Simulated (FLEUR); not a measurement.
# Calculated records

**Magnetic state of RbMnF3 from several starts**

The structure is cubic, space group Pm-3m (No. 221). Conventional cell: a = 4.232 Å, b = 4.232 Å, c = 4.232 Å, α = 90.00°, β = 90.00°, γ = 90.00°. Nearest to Rb lie 12 F at 2.99 Å. Nearest to Mn lie 6 F at 2.12 Å. Nearest to F lie 2 Mn at 2.12 Å and 4 Rb at 2.99 Å. Farther neighbours and most contacts between anions are not listed.

```yaml
method: PBE with U = 4 eV on Mn d; all-electron FLAPW, Dirac cores, scalar-relativistic bands
program: FLEUR MaX-R8.1
settings_of_one_run: kmax 4.26 1/bohr, gmax 12.8 1/bohr, muffin tin radii Rb: 2.8, Mn: 2.49, F: 1.41 bohr, lmax Rb: [10, 8], Mn: [10, 8], F: [6, 4], hist occupations, smearing width 0.05 eV, mixer Anderson, mixing 0.05, max iterations 120, stop 0.0001 me/bohr³, collinear spin, 3×6×6 k-mesh, double counting FLL, mesh matched on, starting moments 0 0 4.5 -4.5 0 0 0 0 0 0 μB
cost: 5 runs, 17 min in all on 4 MPI ranks of Intel Xeon Platinum 8259CL at 2.50GHz (Skylake/Cascade Lake), shared host (the runs of this entry)
notes: Only 5 starts were tried; other patterns of signs, canted and longer-period orders were not.
lowest_state_found: antiferromagnetic (initial antiferro q=(1/2,1/2,1/2) +-)
largest_site_spin_moment: 4.70 μB
next_finished_state: antiferromagnetic, 7.54 meV a seeded atom higher
spinless_run_over_the_lowest_under_a_u_no_clean_measure_of_the_moments: 5013 meV a seeded atom
```

The lowest state found is antiferromagnetic, reached from the start antiferro q=(1/2,1/2,1/2) +-, with moments up to 4.70 μB. The next finished state costs 7.5 meV a seeded atom.

[Logs and program files are shortened in this print: banners, set-up blocks, solver, clock and traceback lines can be left out without a mark of their own.]

[Logs are printed without paths, hosts, clocks, repeated set-up lines and the standing remarks that a program may print on its own settings, such as how far it seeks lower states.]

[Hosts, paths, dates, database ids (printed as entryN), source tags and the programs' standing remarks are cut or masked in the printed files.]

[Where a cell is said to come from a database of computed structures, the database is the Materials Project.]
